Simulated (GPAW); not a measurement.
# Optical spectrum of NaScSe2, level by level

How far do the settings move the optical read-outs of NaScSe2?

Calculated with GPAW 26.7.0; DFT, PBE, plane-wave PAW (GPAW data sets), scalar-relativistic, RPA, optical limit.

Report form: the programs' logs are mostly left out.

### Step 1. The structure

It takes space group R-3m (No. 166, trigonal). The conventional cell has a = 3.919 Å, b = 3.919 Å, c = 20.708 Å, α = 90.00°, β = 90.00°, γ = 120.00°. Nearest to Se lie 3 Sc at 2.72 Å and 3 Na at 2.98 Å. Nearest to Sc lie 6 Se at 2.72 Å. Nearest to Na lie 6 Se at 2.98 Å. Farther neighbours and most contacts between anions are not listed.

Structure file:

```cif
data_structure
_symmetry_space_group_name_H-M 'R-3m:H'
_symmetry_Int_Tables_number 166
_cell_length_a 3.9191
_cell_length_b 3.9191
_cell_length_c 20.7080
_cell_angle_alpha 90.000
_cell_angle_beta 90.000
_cell_angle_gamma 120.000
_cell_volume 275.45
loop_
_atom_site_label
_atom_site_type_symbol
_atom_site_symmetry_multiplicity
_atom_site_Wyckoff_symbol
_atom_site_fract_x
_atom_site_fract_y
_atom_site_fract_z
_atom_site_occupancy
Se1 Se 6 c 0.00000 0.00000 0.76042 1
Sc1 Sc 3 b 0.66667 0.33333 0.83333 1
Na1 Na 3 a 0.00000 0.00000 0.00000 1
```

### Step 2. Ground state

First the ground state: is it a metal or has it a gap?

This step: DFT, PBE, plane-wave PAW (GPAW data sets), scalar-relativistic, ground state (GPAW 26.7.0).

Input file gs.py:

```python
from ase import Atoms
from ase.dft.bandgap import bandgap
from gpaw import GPAW, PW, FermiDirac

atoms = Atoms(['Se', 'Se', 'Sc', 'Na'],
              cell=[[1.959549965388, 1.131346700007, 6.902670000000],
                    [-1.959549965388, 1.131346700007, 6.902670000000],
                    [0.000000000000, -2.262693400014, 6.902670000000]],
              scaled_positions=[[0.760420000000, 0.760420000000, 0.760420000000],
                                [0.239580000000, 0.239580000000, 0.239580000000],
                                [0.500000000000, 0.500000000000, 0.500000000000],
                                [0.000000000000, 0.000000000000, 0.000000000000]],
              pbc=[True, True, True])
atoms.calc = GPAW(mode=PW(500), xc='PBE', kpts={'size': (7, 7, 7), 'gamma': True},
                  occupations=FermiDirac(0.05), maxiter=150, txt='gs.txt')
print('energy (eV)', atoms.get_potential_energy())
print('Fermi level (eV)', atoms.calc.get_fermi_level())
print('valence electrons', atoms.calc.get_number_of_electrons())
print('gap (eV)', bandgap(atoms.calc, output=None)[0])
print('direct gap (eV)', bandgap(atoms.calc, direct=True, output=None)[0])
atoms.calc.write('gs.gpw')
```

Command:

```sh
> OMP_NUM_THREADS=1 python gs.py
```

The job ended after 1.9 min (1 thread of Arm Neoverse V1, shared host; peak memory 0.29 GiB).

Read-outs, printed or worked out from the files:

| Quantity | Value |
| --- | --- |
| energy | -19.34 eV |
| Fermi energy | 4.886 eV |
| gap on the k-mesh | 1.300 eV |
| direct gap on the mesh | 1.936 eV |
| electrons | 30 |

There is a gap, 1.30 eV on this mesh (points off the mesh can give less), so no carriers' term is needed.

### Step 3. Bands for the response

The response needs many more empty bands than the density does.

This step: DFT, PBE, plane-wave PAW (GPAW data sets), scalar-relativistic, bands at fixed density (GPAW 26.7.0).

Input file nscf.py:

```python
from ase.dft.bandgap import bandgap
from gpaw import GPAW, FermiDirac

calc = GPAW('gs.gpw').fixed_density(kpts={'size': (9, 9, 9), 'gamma': True}, nbands=65, convergence={'bands': 59},
                                    occupations=FermiDirac(0.001), txt='nscf.txt')
print('gap (eV)', bandgap(calc, output=None)[0])
print('direct gap (eV)', bandgap(calc, direct=True, output=None)[0])
print('top band over the Fermi level (eV)', min(calc.get_eigenvalues(kpt=k)[58] for k in range(len(calc.get_ibz_k_points()))) - calc.get_fermi_level())
calc.write('full.gpw', mode='all')
```

Command:

```sh
> OMP_NUM_THREADS=1 python nscf.py
```

Wall time 15 min (1 thread); peak memory 0.5 GiB.

Numbers from this step:

```
gap on the k-mesh : 1.289 eV
```

### Step 4. Dielectric function, RPA

Local fields let the induced charge screen the field inside the cell, which as a rule lowers ε, most along directions where the density is uneven.

This step: DFT, PBE, plane-wave PAW (GPAW data sets), scalar-relativistic, RPA, optical limit (GPAW 26.7.0).

Input file df.py:

```python
from gpaw.response.df import DielectricFunction

df = DielectricFunction('full.gpw', frequencies={'type': 'nonlinear', 'domega0': 0.03, 'omega2': 8},
                        ecut=60,
                        eta=0.15,
                        nbands=59,
                        txt='df.txt')
for direction in ['x', 'z']:
    df.get_dielectric_function(xc='RPA', direction=direction, filename=f'df_{direction}.csv')
```

Command:

```sh
> OMP_NUM_THREADS=1 python df.py
```

The job ended after 2.9 min (1 thread; peak memory 0.59 GiB).

Read-outs, printed or worked out from the files:

- electronic dielectric constant ε∞, mean over x, y and z (by symmetry where fewer were run): 6.463
- main peak of Im epsilon, first axis: 2.574 eV
- centre of weight of the strongest loss peak in the window: 16.48 eV

Values under the direct gap are tails of Lorentzian lines. Table of Im ε by photon energy; read off at these points:

| photon energy (eV) | E ∥ x | E ∥ z |
| --- | --- | --- |
| 0.0 | 0 | 0 |
| 1.0 | 0.211 | 0.0519 |
| 2.0 | 3.14 | 0.241 |
| 2.6 | 8.68 | 1.89 |
| 3.0 | 5.07 | 2.26 |
| 4.0 | 6.82 | 2.54 |
| 4.3 | 7.65 | 3.13 |
| 5.0 | 6.69 | 3.15 |
| 6.0 | 4.10 | 4.92 |
| 7.0 | 3.69 | 5.26 |
| 7.3 | 4.15 | 6.74 |
| 7.4 | 4.08 | 7.14 |
| 8.0 | 3.23 | 3.90 |
| 9.0 | 2.92 | 2.12 |
| 10.0 | 2.24 | 1.91 |
| 11.0 | 2.04 | 1.85 |
| 12.0 | 1.55 | 1.81 |
| 13.0 | 1.13 | 1.37 |
| 14.0 | 0.822 | 1.14 |
| 15.0 | 0.639 | 0.892 |
| 16.0 | 0.627 | 0.717 |
| 17.0 | 0.398 | 0.659 |
| 18.0 | 0.434 | 0.584 |
| 19.0 | 0.356 | 0.430 |
| 20.0 | 0.357 | 0.374 |
| 21.0 | 0.282 | 0.308 |

### Step 5. ALDA kernel

The adiabatic LDA kernel adds short-range exchange and correlation to the response; in crystals it binds no excitons.

This step: DFT, PBE, plane-wave PAW (GPAW data sets), scalar-relativistic, linear-response TDDFT with the ALDA kernel, optical limit (GPAW 26.7.0).

Changes to df.py since step 4:

```diff
@@ -8,2 +8,2 @@
 for direction in ['x', 'z']:
-    df.get_dielectric_function(xc='RPA', direction=direction, filename=f'df_{direction}.csv')
+    df.get_dielectric_function(xc='ALDA', direction=direction, filename=f'df_{direction}.csv')
```

Command:

```sh
> OMP_NUM_THREADS=1 python df.py
```

The job ended after 3.1 min (1 thread; peak memory 1.1 GiB).

Numbers from this step:

| Item | Value |
| --- | --- |
| electronic dielectric constant ε∞, mean over x, y and z (by symmetry where fewer were run) | 6.860 |
| main peak of Im epsilon, first axis | 2.557 eV |
| centre of weight of the strongest loss peak in the window | 16.61 eV |

The runs together, line E ∥ x. The Im ε, E ∥ x by photon energy; read off at these points:

| photon energy (eV) | base run | ALDA kernel |
| --- | --- | --- |
| 0.00 | 0 | 0 |
| 0.50 | 0.0832 | 0.0893 |
| 1.00 | 0.211 | 0.226 |
| 1.50 | 0.552 | 0.592 |
| 2.00 | 3.14 | 3.38 |
| 2.50 | 8.41 | 9.02 |
| 2.59 | 8.70 | 9.17 |
| 3.00 | 5.07 | 5.25 |
| 3.50 | 4.67 | 4.96 |
| 4.00 | 6.82 | 7.86 |
| 4.29 | 7.66 | 8.79 |
| 4.50 | 7.25 | 8.24 |
| 5.00 | 6.69 | 7.37 |
| 5.50 | 5.39 | 5.68 |
| 6.00 | 4.10 | 4.27 |
| 6.50 | 3.17 | 3.53 |
| 7.00 | 3.69 | 4.11 |
| 7.27 | 4.16 | 4.48 |
| 7.50 | 3.88 | 4.03 |
| 8.00 | 3.23 | 3.37 |
| 8.50 | 3.48 | 3.57 |
| 9.00 | 2.92 | 2.97 |
| 9.50 | 2.24 | 2.34 |
| 10.00 | 2.24 | 2.34 |
| 10.50 | 2.16 | 2.27 |
| 11.00 | 2.04 | 2.09 |
| 11.50 | 1.89 | 1.83 |
| 12.00 | 1.55 | 1.48 |
| 12.50 | 1.36 | 1.27 |
| 13.00 | 1.13 | 1.06 |
| 13.50 | 1.03 | 0.950 |
| 14.00 | 0.822 | 0.778 |
| 14.50 | 0.786 | 0.767 |
| 15.00 | 0.639 | 0.614 |
| 15.50 | 0.548 | 0.545 |
| 16.00 | 0.627 | 0.612 |
| 16.50 | 0.465 | 0.434 |
| 17.00 | 0.398 | 0.390 |
| 17.50 | 0.389 | 0.381 |
| 18.00 | 0.434 | 0.418 |
| 18.50 | 0.356 | 0.340 |
| 19.00 | 0.356 | 0.342 |
| 19.50 | 0.332 | 0.321 |
| 20.00 | 0.357 | 0.341 |
| 20.50 | 0.333 | 0.300 |
| 21.00 | 0.282 | 0.256 |
| 21.50 | 0.252 | 0.229 |

ε∞ goes from 6.46 to 6.86, the main peak goes from 2.57 to 2.56 eV and the centre of weight of the strongest loss peak goes from 16.5 to 16.6 eV, at about the same cost with the bands' step included (this step alone took 3.1 min, against 2.9 min).

### Step 6. Results

```yaml
electronic_dielectric_constant_eps_infinity_mean_over_x_y_and_z_by_symmetry_where_fewer_were_run_rpa: 6.46
main_peak_of_im_epsilon_first_axis: 2.57 eV
centre_of_weight_of_the_strongest_loss_peak_in_the_window_first_axis: 16.5 eV
```

What this shows: ε∞ moves in “ALDA kernel” (+6 %). On the mesh the gap is 1.29 eV and the least direct gap 1.94 eV, so on this mesh the band edges lie at different points. In the base spectrum excitons and phonon-assisted transitions are missing; PBE gaps are as a rule too small, which pulls the onset down and ε∞ up. The sum runs over mesh points, so small or evenly spaced maxima can still be ripples of the mesh. In this version of GPAW the matrix elements of the optical limit are incomplete, which can lower ε − 1 by up to a tenth where first-row anions or d states rule, and shift it by more in d metals.

[Machine, clock and banner lines and Python warnings are left out of the logs.]

[Logs are printed without paths, hosts, clocks, repeated set-up lines and the standing remarks that a program may print on its own settings, such as how far it seeks lower states.]

[Hosts, paths, dates, database ids (printed as entryN), source tags and the programs' standing remarks are cut or masked in the printed files.]
